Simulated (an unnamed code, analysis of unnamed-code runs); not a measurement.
# Charge state 0 of V_S (site 2) in SrAl2S4 (Cccm), part 2 of 2

How does the lattice of SrAl2S4 (Cccm) respond to V_S (site 2) at charge 0, and which states lie at the filling edge? The model is a cell of 84 host atoms with 1 S taken out.

unnamed code; plane-wave PAW DFT, PBEsol; relaxation and single points of a defect supercell.

So far: Set-up; Relaxing the atoms, PBEsol.

### 3. Levels and charges at this geometry

Level of this step: plane-wave PAW DFT, PBEsol; single point of a neutral defect supercell on the structure relaxed with PBEsol (unnamed code).

This run also reports how far each state near the gap is spread.

Input file q0.point/input.yaml:

```yaml
crystal:
  checkpoint: "../q0.relax_smeared.run"
  host: checkpoint
basis:
  ecutwfc: 420
  xc_grid: 2
hamiltonian:
  xc: pbesol
kpoints:
  mp_grid: { grid: [1, 1, 1] }
scf:
  occupations: { method: fermi_dirac, width: 0.01 }
  max_iter: 60
output:
  forces: true
  eigenvalues: true
  charged_corrections:
    epsilon: [5.15, 4.65, 4.64]
    static_epsilon: [9.32, 8.46, 7.92]
    defect_position: [0.5, 0.25, 0.834862]
  eigenstates: { localisation: true }
  populations: true
  band_densities: [{ bands: [v1, v1] }, { bands: [c1, c1] }]
  write_density: true
  write_potential: true
  volumetric_format: npy
  elf: true
checkpoint:
  read: "../q0.relax_smeared.run"
  write: "../q0.point.run"
  compress: false
  write_wavefunctions: false
  write_every: 100000
```

Launch:

```sh
$ dft run input.yaml --threads 4 --pin off --max-ram 7536MiB --backend cpu --events-out ev --progress --plain --runs-dir out
```

Numbers of over 12 decimals in the logs are rounded to 6 here.

What it wrote:

```text
[...]
crystal.checkpoint: the structure is that of <dir>, a `relax` run, at its step 6: its result, under pbesol at a charge of 0 e; 83 atoms read, 0 with a starting moment; crystal.structure_sha256 for this input is
[...]
Crystal: 83 atoms, lattice volume = 1916.569 Å³
Basis set: ecut = 420 eV, 37457 PW (Γ), exchange–correlation on 216×160×144 points (8 copies of the dense FFT grid, shifted against one another)
Bands: 320, of which v1, the nominal top of the filled ones, is band 237 counted from 1 (236 counted from 0)
Symmetry: 1 space group operations
[...]
k-points: 1
[...]
SCF iter   1: F=—  HF=-96205.306894 eV  |F-HF|=—  |Δ(HF+E_count)|=         —  Δρ=1.42e-6  dr2=6.93e-8  ethr=4.63e-11  ⟨swp⟩=6.0  Hψ=780  notcnv=0
[...]
SCF iter   2: F=-96205.306894 eV  HF=-96205.306894 eV  |F-HF|=1.31e-8  |Δ(HF+E_count)|=   8.70e-9  Δρ=7.68e-7  dr2=1.85e-8  ethr=1.46e-11  ⟨swp⟩=9.0  Hψ=1843  notcnv=0
SCF 1 converged in 2 iterations: F = -96205.306894 eV  dr2 = 1.85e-8
[...]
SCF converged after 2 iterations
Free energy (F): -96205.306894 eV
[...]
Internal energy: -96205.306894 eV  (E = F + TS)
E sigma→0 (E₀):  -96205.306894 eV
Fermi energy:    6.626150 eV
[...]
--- Forces (eV/Å), atoms counted from 1 ---
  atom   1  Sr    -0.00220125    -0.00120593     0.00142607
  atom   2  Sr    -0.00016041     0.00055831    -0.00067604
  [... 6 atoms left out ...]
  atom   9  Sr     0.00151054    -0.00449673    -0.00090199
  atom  10  Sr    -0.00094803     0.00271497    -0.00019489
  [... 4 atoms left out ...]
  atom  15  Al     0.00932259    -0.00158177     0.00125119
  [... 5 atoms left out ...]
  atom  21  Al    -0.00939432     0.00070375     0.00184572
  [... 11 atoms left out ...]
  atom  33  Al     0.00160119     0.00083330    -0.00045509
  [... 6 atoms left out ...]
  atom  40  S      0.00005474    -0.00130817    -0.00006453
  [... 5 atoms left out ...]
  atom  46  S     -0.00047435     0.00080003    -0.00042790
  [... 22 atoms left out ...]
  atom  69  S      0.00027718     0.00026590    -0.00110661
  [... 5 atoms left out ...]
  atom  75  S      0.00127205    -0.00050567     0.00046824
  [... 1 atom left out ...]
  atom  77  S     -0.00049779    -0.00025403    -0.00069600
  [... 6 atoms left out ...]
  max |Σ_I F_I| component: 2.20e-5 eV/Å
--- Band table (eV) ---
[...]
--- Löwdin populations: 83 sites ---
  site symbol       q [e]
     0     Sr      8.3152
     1     Sr      8.3134
  [... 6 atoms left out ...]
     8     Sr      8.3136
     9     Sr      8.3136
  [... 4 atoms left out ...]
    14     Al      2.7350
  [... 5 atoms left out ...]
    20     Al      2.7350
  [... 11 atoms left out ...]
    32     Al      2.4485
  [... 6 atoms left out ...]
    39      S      6.5804
  [... 5 atoms left out ...]
    45      S      6.5805
  [... 22 atoms left out ...]
    68      S      6.6034
  [... 5 atoms left out ...]
    74      S      6.5772
  [... 1 atom left out ...]
    76      S      6.5772
  [... 6 atoms left out ...]
  spilling = 0.012381 (of n_electrons = 474.000000)
--- Band densities, each state counted as filled ---
  window                                       electrons  max residual (eV)  cut levels
  bands: [v1, v1]                               2.000000             1.1e-9           0
  bands: [c1, c1]                               2.000000             3.1e-5           0
```

Run time: 6 s. Hardware: 4 threads of Intel Xeon 6975P-C (Granite Rapids), shared host; peak memory 2 GiB.

From eigenstates.tsv, first k-point; energies on the run's zero. The participation number counts the atoms that a state is spread over, of 83; bands count from 0.

| spin | band | energy (eV) | occupation | participation | largest share on | share |
| --- | --- | --- | --- | --- | --- | --- |
| both | 231 | 4.188 | 2.00 | 44.8 | S80 | 0.04 |
| both | 232 | 4.235 | 2.00 | 22.7 | S74 | 0.07 |
| both | 233 | 4.255 | 2.00 | 30.7 | S61 | 0.05 |
| both | 234 | 4.305 | 2.00 | 29.5 | S53 | 0.05 |
| both | 235 | 4.312 | 2.00 | 27.9 | S69 | 0.07 |
| both | 236 | 5.249 | 2.00 | 6.3 | Al15 | 0.25 |
| both | 237 | 8.003 | 0.00 | 9.3 | Al15 | 0.21 |
| both | 238 | 8.172 | 0.00 | 60.3 | Sr1 | 0.03 |
| both | 239 | 8.267 | 0.00 | 28.3 | Al15 | 0.09 |
| both | 240 | 8.293 | 0.00 | 79.9 | Sr10 | 0.02 |
| both | 241 | 8.324 | 0.00 | 58.3 | Al15 | 0.05 |

Under PBEsol at the zone centre alone, the highest filled state is spread over 6 of 83 atoms, and the lowest empty one, 2.75 eV above it, is spread over 9 of 83 atoms.

Valence electrons by atom (Löwdin), nearest atoms first, with the excess over far atoms of the same element, which can also hold differences between inequivalent host sites (the log counts sites from 0):

| atom | distance from the centre (Å) | electrons | excess |
| --- | --- | --- | --- |
| Al21 | 2.09 | 2.735 | 0.286 |
| Al15 | 2.10 | 2.735 | 0.286 |
| Sr9 | 3.18 | 8.314 | -0.001 |
| Sr10 | 3.19 | 8.314 | -0.001 |
| S77 | 3.40 | 6.577 | 0.004 |
| S75 | 3.41 | 6.577 | 0.004 |
| S69 | 3.55 | 6.603 | 0.030 |
| S46 | 3.66 | 6.580 | 0.007 |

Smooth density of the highest filled band in the bc plane at fractional x = 0.500, through the centre, with atoms of Sr and S within 0.45 Å of it.

Values in Å⁻³, 13 rows by 16 columns, each cell a mean:
```
0.00 0.00 0.04 0.11 0.13 0.06 0.01 0.00 0.00 0.00 0.00 0.00 0.00 0.00 0.00 0.00
0.00 0.01 0.04 0.08 0.09 0.05 0.01 0.00 0.00 0.00 0.00 0.00 0.00 0.00 0.00 0.00
0.00 0.01 0.02 0.03 0.03 0.02 0.01 0.00 0.00 0.00 0.00 0.00 0.00 0.00 0.00 0.00
0.00 0.00 0.01 0.01 0.01 0.01 0.00 0.00 0.00 0.00 0.00 0.00 0.00 0.00 0.00 0.00
0.00 0.00 0.00 0.00 0.00 0.00 0.00 0.00 0.00 0.00 0.00 0.00 0.00 0.00 0.00 0.00
0.00 0.00 0.00 0.00 0.00 0.00 0.00 0.00 0.00 0.00 0.00 0.00 0.00 0.00 0.00 0.00
0.00 0.00 0.00 0.00 0.00 0.00 0.00 0.00 0.00 0.00 0.00 0.00 0.00 0.00 0.00 0.00
0.00 0.00 0.00 0.00 0.00 0.00 0.00 0.00 0.00 0.00 0.00 0.00 0.00 0.00 0.00 0.00
0.00 0.00 0.00 0.01 0.02 0.01 0.00 0.00 0.00 0.00 0.00 0.00 0.00 0.00 0.00 0.00
0.00 0.00 0.01 0.07 0.09 0.02 0.00 0.00 0.00 0.00 0.00 0.00 0.00 0.00 0.00 0.00
0.00 0.00 0.00 0.03 0.04 0.01 0.00 0.00 0.00 0.00 0.00 0.00 0.00 0.00 0.00 0.00
0.00 0.00 0.01 0.06 0.09 0.01 0.00 0.00 0.00 0.00 0.00 0.00 0.00 0.00 0.00 0.00
0.00 0.00 0.01 0.02 0.02 0.01 0.00 0.00 0.00 0.00 0.00 0.00 0.00 0.00 0.00 0.00
```
Columns run along b (11.9 Å), rows up along c (10.4 Å). Atoms in or near the plane, at fractional coordinates: Sr at (0.00, 0.25), Sr at (0.50, 0.25), Sr at (0.99, 0.75), Sr at (0.51, 0.75), S at (0.25, 0.18), S at (0.75, 0.16), S at (0.75, 0.83).

Smooth density of the lowest empty band in the bc plane at fractional x = 0.500, through the centre, with atoms of Sr and S within 0.45 Å of it.

Ten steps, logarithmic in the rise over the least value, from '0' (0.00 × 1e-3 Å⁻³) to '9' (8.75 × 1e-3 Å⁻³), each cell a mean:
```
4315799867888631443100000000000023
3147999867999862133211122012211123
1368999866899975123211344134321233
2478998745899986234211244235321134
4578887634688887344221023123101234
4467776423567775436764200000025774
6545665312456654647875310000246885
5523443201344423535665320001245663
1113443100234320212343210001233431
0024443100234431000011110000111100
0034542100134542000000000000000000
0012220000012321001221000000002221
1000111000011100012332000000012322
2222222100122221222221000000001222
2222221100122222233211000000001223
3321111000011112344321000000001234
3221111111111112244421110000112344
1222112333211122114322222112222343
3442123565421234433222344344321233
5543213544421235543111355345421113
4443101333200234431000244245310002
4442012222210134431000022122100002
4541244433443124432000000000000002
5431567655676413542000000000000013
```
Columns run along b (11.9 Å), rows up along c (10.4 Å). Atoms in or near the plane, at fractional coordinates: Sr at (0.00, 0.25), Sr at (0.50, 0.25), Sr at (0.99, 0.75), Sr at (0.51, 0.75), S at (0.25, 0.18), S at (0.75, 0.16), S at (0.75, 0.83).

Electrostatic potential energy in the bc plane at fractional x = 0.500, through the centre, with atoms of Sr and S within 0.45 Å of it. With pseudopotentials it is smooth inside the atoms' cores, unlike the true potential.

Values in eV, 13 rows by 16 columns, each cell a mean:
```
  8   9   7   5   5   6   8   9   8   9   7   4   3   7   9   9
  2   6   9   9   9   9   7   3   2   6   6 -19 -25   2   7   3
-48  -2   8  10  10   9   3 -34 -55  -8   4 -20 -25   1   0 -45
-63  -5   7   9  10   8   2 -46 -71 -13   7   6   5   7  -2 -59
 -4   5   8   9   9   9   6  -1  -6   4   8   9   9   9   6  -3
  7   3   1   6   7   3   0   7   7   4   2   6   7   4   2   7
  8  -3  -7   4   5  -4  -8   6   8  -4  -8   4   5  -4 -10   6
  7   6   6   7   8   6   6   7   7   5   5   7   7   6   5   7
-18   2   8   9   9   9   5 -12 -16   3   8   9   9   9   5  -9
-76 -13   6  -2  -5   6  -2 -63 -72  -8   7   2  -1   7   1 -56
-37  -2   4 -25 -28  -1   3 -28 -34   0   5 -24 -27  -1   4 -24
  5   7   7  -8 -14   5   8   5   5   7   7 -13 -18   4   8   6
  9   9   7   4   4   6   8   9   9   9   7   5   5   6   9   9
```
Columns run along b (11.9 Å; values clipped at the 3rd and 97th percentile), rows up along c (10.4 Å). Atoms in or near the plane, at fractional coordinates: Sr at (0.00, 0.25), Sr at (0.50, 0.25), Sr at (0.99, 0.75), Sr at (0.51, 0.75), S at (0.25, 0.18), S at (0.75, 0.16), S at (0.75, 0.83).

From the caveats of place-levels on the PBEsol run of this state at the zone centre alone, each cut to its opening words:

- charge 0: its only k-point is the zone centre, where a defect's energies can be off by tenths of an eV or more
- charge 0: its displacements don't fall off away from the defect: farther atoms stand 0.014 Å off the host's places

### 4. What came out

```json
{
 "charge": "0",
 "total moment": "none, the run has no spin polarisation",
 "energy gained in the first finished relaxation of this state as set up": "2.51 eV, from the randomly displaced start",
 "largest displacement from the ideal sites": "0.19 Å",
 "atoms nearest to the centre": "Al 2.09, Al 2.10, Sr 3.18, Sr 3.19, S 3.40, S 3.41 Å",
 "highest filled state at the first k-point": "spread over 6 of 83 atoms",
 "lowest empty state at the first k-point": "2.75 eV above it, spread over 9 of 83 atoms"
}
```

What this shows: At charge 0 the cell relaxes by 2.51 eV from its start (a figure that depends in part on that start) in its first finished relaxation; after the last one (PBEsol) atoms stand up to 0.19 Å from the ideal sites; at the first k-point the highest filled state is spread over 6 of 83 atoms and the lowest empty one lies 2.75 eV above it. place-levels (PBEsol) holds charge 0 at 0 μB, and puts (+1/0) at 0.99 eV above the valence top, with a gap of 3.80 eV. The energy fell by 2.506 eV from the randomly displaced start; against the sites as typed, Al21 ends farthest off, by 0.19 Å, once the mean shift is taken out. Keep in mind: sampling at the zone centre alone can move energies of charged and open-shell states by tenths of an eV or more in cells of this size; PBEsol makes the gap too small and tends to spread out bound carriers.

[Logs are printed without paths, hosts, clocks, repeated set-up lines and the standing remarks that a program may print on its own settings, such as how far it seeks lower states.]

[Hosts, paths, dates, database ids (printed as entryN), source tags and the programs' standing remarks are cut or masked in the printed files.]

[A defect's name tells the site on which it was built; relaxed atoms can leave that site.]

[For some hosts the program warned that the k-mesh of the response run may be too coarse for force constants and the static dielectric constant; such warnings are not shown here.]
